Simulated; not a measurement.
## Preparing AlPO4 (P3_121) as a host crystal

Aim: the runs on the perfect crystal AlPO4 (P3_121) that a defect calculation needs first.

Method: plane-wave PAW DFT, LDA; single point of the host's primitive cell on a dense mesh, in the first sound run; inputs show where later runs differ.

**1. Set-up**

The structure is trigonal, space group P3_121 (No. 152). The conventional cell has a = 4.886 Å, b = 4.886 Å, c = 10.848 Å, α = 90.00°, β = 90.00°, γ = 120.00°. Al has 4 O at 1.73 to 1.74 Å nearest. P has 4 O at 1.53 Å nearest. Nearest to O lie 1 P at 1.53 Å and 1 Al at 1.74 Å. O has 1 P at 1.53 Å and 1 Al at 1.73 Å nearest. Farther neighbours and most contacts between anions are not listed.

**2. Primitive cell on a dense mesh**

A dense mesh gives the host's converged energy, against which the supercell's sampling is tested.

File dense/input.yaml:

```yaml
crystal:
  lattice:
    - [4.8855066496, 2.85e-08, 0.0]
    - [-2.4427533495, 4.2309728546, 0.0]
    - [0.0, 0.0, 10.8476366145]
  atoms:
    - { symbol: Al, position: [0.4614572625, 0.0, 0.3333333333] }
    - { symbol: Al, position: [0.0, 0.4614572625, 0.6666666667] }
    - { symbol: Al, position: [0.5385427375, 0.5385427375, 0.0] }
    - { symbol: P, position: [0.4605629461, 0.0, 0.8333333333] }
    - { symbol: P, position: [0.0, 0.4605629461, 0.1666666667] }
    - { symbol: P, position: [0.5394370539, 0.5394370539, 0.5] }
    - { symbol: O, position: [0.2663205625, 0.4109556809, 0.1197085146] }
    - { symbol: O, position: [0.5890443191, 0.8553648816, 0.4530418479] }
    - { symbol: O, position: [0.1446351184, 0.7336794375, 0.7863751813] }
    - { symbol: O, position: [0.8553648816, 0.5890443191, 0.5469581521] }
    - { symbol: O, position: [0.7336794375, 0.1446351184, 0.2136248187] }
    - { symbol: O, position: [0.4109556809, 0.2663205625, 0.8802914854] }
    - { symbol: O, position: [0.4149921099, 0.3010531199, 0.3942738334] }
    - { symbol: O, position: [0.6989468801, 0.11393899, 0.7276071667] }
    - { symbol: O, position: [0.88606101, 0.5850078901, 0.0609405] }
    - { symbol: O, position: [0.11393899, 0.6989468801, 0.2723928333] }
    - { symbol: O, position: [0.5850078901, 0.88606101, 0.9390595] }
    - { symbol: O, position: [0.3010531199, 0.4149921099, 0.6057261666] }
basis:
  ecutwfc: 420
  xc_grid: 2
hamiltonian:
  xc: lda
kpoints:
  mp_grid: { grid: [7, 7, 3] }
scf:
  occupations: { method: fermi_dirac, width: 0.01 }
  max_iter: 80
```

Run with:

```sh
$ dft run input.yaml --threads 4 --pin off --max-ram 7536MiB --backend cpu --events-out ev --progress --plain --runs-dir out
```

Numbers of over 12 decimals in the logs are rounded to 6 here.

Log:

```text
Engine: dft, x86_64-unknown-linux-gnu
Pseudopotentials: kind: paw
Pseudopotential: Al, paw, valence charge 3, recommended cutoff 420 eV (normal), Al.paw
Pseudopotential: P, paw, valence charge 5, recommended cutoff 420 eV (normal), P.paw
Pseudopotential: O, paw, valence charge 6, recommended cutoff 420 eV (normal), O.paw
Functional definition: SPW92
  exchange = slater_x
  correlation = pw_c
Crystal: 18 atoms, lattice volume = 224.225 Å³
Basis set: ecut = 420 eV, 4375 PW (Γ), exchange–correlation on 72×72×150 points (8 copies of the dense FFT grid, shifted against one another)
Bands: 66, of which v1, the nominal top of the filled ones, is band 48 counted from 1 (47 counted from 0)
Symmetry: 6 space group operations
Space group: P3121 (ITA 152), of the structure as read, at distance tolerance 6.1e-5 Å
k-points: 20 of 147 (time reversal used)
Non-local potential: Al, projectors of the file, l = 0: 2, l = 1: 2, l = 2: 1
Non-local potential: P, projectors of the file, l = 0: 2, l = 1: 2, l = 2: 2
Non-local potential: O, projectors of the file, l = 0: 2, l = 1: 2, l = 2: 1
PAW form: soft (Blöchl's): semilocal exchange-correlation on the pseudo side does not see the compensation charge
PAW frozen core: Al, regenerated for the run's functional, and the local potential with it (the file was generated under x = pbe(κ = 0.804, μ = 0.219515), c = pbe(β = 0.066725))
PAW frozen core: P, regenerated for the run's functional, and the local potential with it (the file was generated under x = pbe(κ = 0.804, μ = 0.219515), c = pbe(β = 0.066725))
PAW frozen core: O, regenerated for the run's functional, and the local potential with it (the file was generated under x = pbe(κ = 0.804, μ = 0.219515), c = pbe(β = 0.066725))
PAW one-centre angular grid: Al, 110 points (default); XC on 64 Gauss nodes
PAW one-centre angular grid: P, 110 points (default); XC on 64 Gauss nodes
PAW one-centre angular grid: O, 110 points (default); XC on 64 Gauss nodes
Initial density: superposition of atomic densities (neutral atoms: chi_scale 0, normalization atom), corrected by the library's trained network
Initial wavefunctions: pseudopotential atomic-orbital guess
Functional: x = slater, c = lda
SCF iter   1: F=—  HF=-10397.995404 eV  |F-HF|=—  |Δ(HF+E_count)|=         —  Δρ=1.34e-2  dr2=3.64e-1  ethr=1.77e-3  ⟨swp⟩=8.2  Hψ=7155  notcnv=0  defer=136
preconditioner: auto → Resta (q_TF=auto, 2.369 Å⁻¹)  ε∞=3.1  [insulator: Δε(μ)=5.630 eV  Ē_g=16.644 eV  σ=0.010 eV  W_gap=1.00  n_scr=50 (ndim 8)  ℏωp=24.3 eV  f_vac=0.106  D(μ)=0.00/eV (n_scr^D=0)  ε∞_Penn≈3.1]
SCF iter   2: F=—  HF=-10397.890417 eV  |F-HF|=—  |Δ(HF+E_count)|=   1.05e-1  Δρ=3.61e-3  dr2=1.57e-2  ethr=3.79e-4  ⟨swp⟩=3.0  Hψ=2502  notcnv=0  defer=210
SCF iter   3: F=—  HF=-10397.886607 eV  |F-HF|=—  |Δ(HF+E_count)|=   3.81e-3  Δρ=1.70e-3  dr2=4.90e-3  ethr=1.64e-5  ⟨swp⟩=3.6  Hψ=2121  notcnv=0  defer=30
automatic band count: iteration 3 solves 57 bands in place of 66: the levels show a gap, and the empty bands left out lie too high to hold charge; the band table lists the bands solved (type scf.n_extra_bands for more)
SCF iter   4: F=—  HF=-10397.885308 eV  |F-HF|=—  |Δ(HF+E_count)|=   1.30e-3  Δρ=2.14e-4  dr2=9.47e-5  ethr=5.10e-6  ⟨swp⟩=4.1  Hψ=2129  notcnv=0  defer=30
SCF iter   5: F=—  HF=-10397.885088 eV  |F-HF|=—  |Δ(HF+E_count)|=   2.20e-4  Δρ=9.73e-5  dr2=1.81e-5  ethr=9.87e-8  ⟨swp⟩=2.1  Hψ=1768  notcnv=0  defer=30
SCF iter   6: F=—  HF=-10397.885091 eV  |F-HF|=—  |Δ(HF+E_count)|=   2.28e-6  Δρ=6.09e-5  dr2=6.36e-6  ethr=1.88e-8  ⟨swp⟩=2.5  Hψ=2162  notcnv=0  defer=30
SCF iter   7: F=-10397.885090 eV  HF=-10397.885090 eV  |F-HF|=2.82e-8  |Δ(HF+E_count)|=   9.31e-7  Δρ=9.61e-6  dr2=1.96e-7  ethr=2.34e-10  ⟨swp⟩=2.9  Hψ=3866  notcnv=0
SCF 1 converged in 7 iterations: F = -10397.885090 eV  dr2 = 1.96e-7
  greatest PAW one-centre occupation: 0.860 electrons in one spin orbital (limit 2), on the O atom at site 11 (counted from 0), in its partial waves of l = 0
SCF converged after 7 iterations
Free energy (F): -10397.885090 eV
Harris-Foulkes:  -10397.885090 eV  (|F-HF|=2.82e-8)
Internal energy: -10397.885090 eV  (E = F + TS)
E sigma→0 (E₀):  -10397.885090 eV
Fermi energy:    5.137887 eV
--- Per-component energies (eV) ---
  E_band       = -448.061998
  E_kinetic    = 2444.285753
  E_local      = -6039.441181  (includes V_loc(G=0)·N_el)
  E_nonlocal   = 729.791964
  E_hartree    = 2155.477728
  E_xc         = -1179.663715
  E_vxc        = -1399.964725  (∫ρ·V_xc dr)
  E_paw        = -4728.956714  (= ΣΔE_a)
  E_vpaw       = -493.725704  (= ΣTr[D̂ρ^β])
  E_aug_tail   = 0.031055  (compensation charges beyond the density's cutoff)
  E_ewald      = -3781.092241
  E_core_change = 1.682262  (= ΣΔE_core)
  E_smearing   = -0.000000  (= −TS)
  E_closure    = -0.000000  (closes the sum)
  Σ components = -10397.885090   (vs F -10397.885090, Δ=0.00e0)
```

Elapsed: 3.7 s, on 4 threads of Intel Xeon Platinum 8488C (Sapphire Rapids), shared host; peak memory 0.74 GiB.

The column dr2 measures how far the density is from self-consistency, as an energy; F and HF (Harris–Foulkes) agree once it is small.

**3. Self-consistent run**

This step: plane-wave PAW DFT, LDA; single point of the defect-free supercell, a test of its k-points.

System of this step: AlPO4 (P3_121). The cell holds 162 atoms: 27 Al, 27 P and 108 O. Cell: a = 14.657 Å, b = 14.657 Å, c = 10.848 Å, α = 90.0°, β = 90.0°, γ = 120.0°.

File pristine.sampling/input.yaml:

```yaml
crystal:
  lattice:
    - [14.6565199487, 8.56e-08, 0.0]
    - [-7.3282600485, 12.6929185639, 0.0]
    - [0.0, 0.0, 10.8476366145]
  atoms:
    - { symbol: Al, position: [0.1538190875, 0.0, 0.3333333333] }
    - { symbol: Al, position: [0.0, 0.1538190875, 0.6666666667] }
    - { symbol: Al, position: [0.1795142458, 0.1795142458, 0.0] }
    - { symbol: P, position: [0.153520982, 0.0, 0.8333333333] }
    - { symbol: P, position: [0.0, 0.153520982, 0.1666666667] }
    - { symbol: P, position: [0.1798123513, 0.1798123513, 0.5] }
    - { symbol: O, position: [0.0887735208, 0.136985227, 0.1197085146] }
    - { symbol: O, position: [0.1963481064, 0.2851216272, 0.4530418479] }
    - { symbol: O, position: [0.0482117061, 0.2445598125, 0.7863751813] }
    - { symbol: O, position: [0.2851216272, 0.1963481064, 0.5469581521] }
    - { symbol: O, position: [0.2445598125, 0.0482117061, 0.2136248187] }
    - { symbol: O, position: [0.136985227, 0.0887735208, 0.8802914854] }
    - { symbol: O, position: [0.1383307033, 0.10035104, 0.3942738334] }
    - { symbol: O, position: [0.2329822934, 0.0379796633, 0.7276071667] }
    - { symbol: O, position: [0.29535367, 0.19500263, 0.0609405] }
    - { symbol: O, position: [0.0379796633, 0.2329822934, 0.2723928333] }
    - { symbol: O, position: [0.19500263, 0.29535367, 0.9390595] }
    - { symbol: O, position: [0.10035104, 0.1383307033, 0.6057261666] }
    - { symbol: Al, position: [0.1538190875, 0.3333333333, 0.3333333333] }
    - { symbol: Al, position: [0.0, 0.4871524208, 0.6666666667] }
    - { symbol: Al, position: [0.1795142458, 0.5128475792, 0.0] }
    - { symbol: P, position: [0.153520982, 0.3333333333, 0.8333333333] }
    - { symbol: P, position: [0.0, 0.4868543154, 0.1666666667] }
    - { symbol: P, position: [0.1798123513, 0.5131456846, 0.5] }
    - { symbol: O, position: [0.0887735208, 0.4703185603, 0.1197085146] }
    - { symbol: O, position: [0.1963481064, 0.6184549605, 0.4530418479] }
    - { symbol: O, position: [0.0482117061, 0.5778931458, 0.7863751813] }
    - { symbol: O, position: [0.2851216272, 0.5296814397, 0.5469581521] }
    - { symbol: O, position: [0.2445598125, 0.3815450395, 0.2136248187] }
    - { symbol: O, position: [0.136985227, 0.4221068542, 0.8802914854] }
[... 126 atom lines left out ...]
    - { symbol: O, position: [0.80499737, 0.7670177066, 0.3942738334] }
    - { symbol: O, position: [0.89964896, 0.70464633, 0.7276071667] }
    - { symbol: O, position: [0.9620203367, 0.8616692967, 0.0609405] }
    - { symbol: O, position: [0.70464633, 0.89964896, 0.2723928333] }
    - { symbol: O, position: [0.8616692967, 0.9620203367, 0.9390595] }
    - { symbol: O, position: [0.7670177066, 0.80499737, 0.6057261666] }
basis:
  ecutwfc: 420
  xc_grid: 2
hamiltonian:
  xc: lda
kpoints:
  mp_grid: { grid: [1, 1, 1] }
scf:
  occupations: { method: fermi_dirac, width: 0.01 }
  max_iter: 80
```

Log:

```text
[...]
Crystal: 162 atoms, lattice volume = 2018.029 Å³
Basis set: ecut = 420 eV, 39535 PW (Γ), exchange–correlation on 200×200×150 points (8 copies of the dense FFT grid, shifted against one another)
Bands: 594, of which v1, the nominal top of the filled ones, is band 432 counted from 1 (431 counted from 0)
Symmetry: 54 space group operations
[...]
k-points: 1
[...]
SCF iter   1: F=—  HF=-93581.984820 eV  |F-HF|=—  |Δ(HF+E_count)|=         —  Δρ=1.33e-2  dr2=3.25e0  ethr=1.77e-3  ⟨swp⟩=6.0  Hψ=2875  notcnv=0  defer=137
[...]
SCF iter   7: F=-93580.990236 eV  HF=-93580.990236 eV  |F-HF|=2.95e-7  |Δ(HF+E_count)|=   1.13e-5  Δρ=7.09e-6  dr2=7.45e-7  ethr=1.16e-10  ⟨swp⟩=3.0  Hψ=1709  notcnv=0
SCF 1 converged in 7 iterations: F = -93580.990236 eV  dr2 = 7.45e-7
[...]
SCF converged after 7 iterations
Free energy (F): -93580.990236 eV
[...]
Internal energy: -93580.990236 eV  (E = F + TS)
E sigma→0 (E₀):  -93580.990236 eV
Fermi energy:    5.133302 eV
[...]
```

Wall time 15 s (4 threads); peak memory 2.9 GiB.

Numbers from this step:

| Item | Value |
| --- | --- |
| energy over dense mesh | -1.51e-4 eV/atom |

(Continued in part 2 of 3.)

[Logs are printed without paths, hosts, clocks, repeated set-up lines and the standing remarks that a program may print on its own settings, such as how far it seeks lower states.]

[Hosts, paths, dates, database ids (printed as entryN), source tags and the programs' standing remarks are cut or masked in the printed files.]

[Runs of the host that timed out are not shown.]

[For some hosts the program warned that the k-mesh of the response run may be too coarse for force constants and the static dielectric constant; such warnings are not always shown.]
